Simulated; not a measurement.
## AlNi (Pm-3m): in-plane stress against strain, fitted and tested on a withheld row

The database entry behind the starting cell differs from later determinations by our own check (about 0.2 % short), so it need not match the best structure at ambient conditions.

System: AlNi (Pm-3m), 1 Al and 1 Ni in the cell. From the study “AlNi (Pm-3m) under biaxial strain in the (001) plane”.

Method: DFT LDA, scalar-relativistic, plane waves, PAW; PAW set soft_1. Settings shared by all rows: cutoff 420 eV. The runs are without spin polarisation, although the cell has an odd electron count. The PAW files were made for PBE; the program adapts parts of them to the functional of the run, but their partial waves stay those of PBE, an approximation that was not tested in this session. Only the zone centre was solved, so an instability at another wavevector cannot show here.

Stress is positive in compression; energies are extrapolated to zero smearing, and E0 is that at rest; the edges not held and the atoms are relaxed in each cell; all runs use 16×16×16 k points and Methfessel-Paxton smearing of 0.2 eV.

Results; the value marked ? is withheld:

```csv
strain (%),in-plane stress (GPa)
-4,6.47
-3,5.47
-2,3.90
-1,2.12
0,0.00
1,-2.28
2,?
3,-6.09
4,-8.17
```

Q: Choose a law, fit it, and give the withheld in-plane stress (strain = 2 %).

**Law.** Hooke's law makes the stress proportional to the strain at first, and higher-order elasticity bends the line, so a cubic is fitted; stress is positive in compression. In symbols, σ = c0 + c1 x + c2 x² + c3 x³, x in %, with in-plane stress in GPa.

**Fit.** Least squares on 8 rows gives c0 = 0.01754, c1 = -2.1155, c2 = -0.050087 and c3 = 0.018296.

```csv
strain (%),computed,fit,computed − fit
-4,6.47,6.507,-0.037
-3,5.47,5.419,0.051
-2,3.90,3.902,-0.002
-1,2.12,2.065,0.055
0,0.00,0.018,-0.018
1,-2.28,-2.130,-0.150
3,-6.09,-6.286,0.196
4,-8.17,-8.075,-0.095
```

The slope at zero strain gives a biaxial modulus of −100 c1 = 212 GPa in the (001) plane.

**Prediction.** At strain = 2 % the law predicts -4.267 GPa. The computed value is -4.24 GPa, 0.027 above the prediction (0.6 % of it). The row lies between fitted rows, so this is an interpolation. The miss is smaller than the rms residual of the fit, 0.098.

Wall times in the study that this comes from, which may hold more runs than are used here (LDA, AlNi, 2 atoms, cutoff 420 eV), all on 4 threads of Arm Neoverse V2, shared host:

| run | k-mesh | runs | wall time |
| --- | --- | --- | --- |
| cell relaxation | 8×8×8 | 1 | 1.1 s |
| cell relaxation | 14×14×14 | 1 | 2.4 s |
| cell relaxation | 16×16×16 | 9 | 2.7 to 11 s each |
| DFPT phonons | 16×16×16 | 9 | 7.7 to 21 s each |

[Logs are printed without paths, hosts, clocks, repeated set-up lines and the standing remarks that a program may print on its own settings, such as how far it seeks lower states.]

[Hosts, paths, dates, database ids (printed as entryN), source tags and the programs' standing remarks are cut or masked in the printed files.]
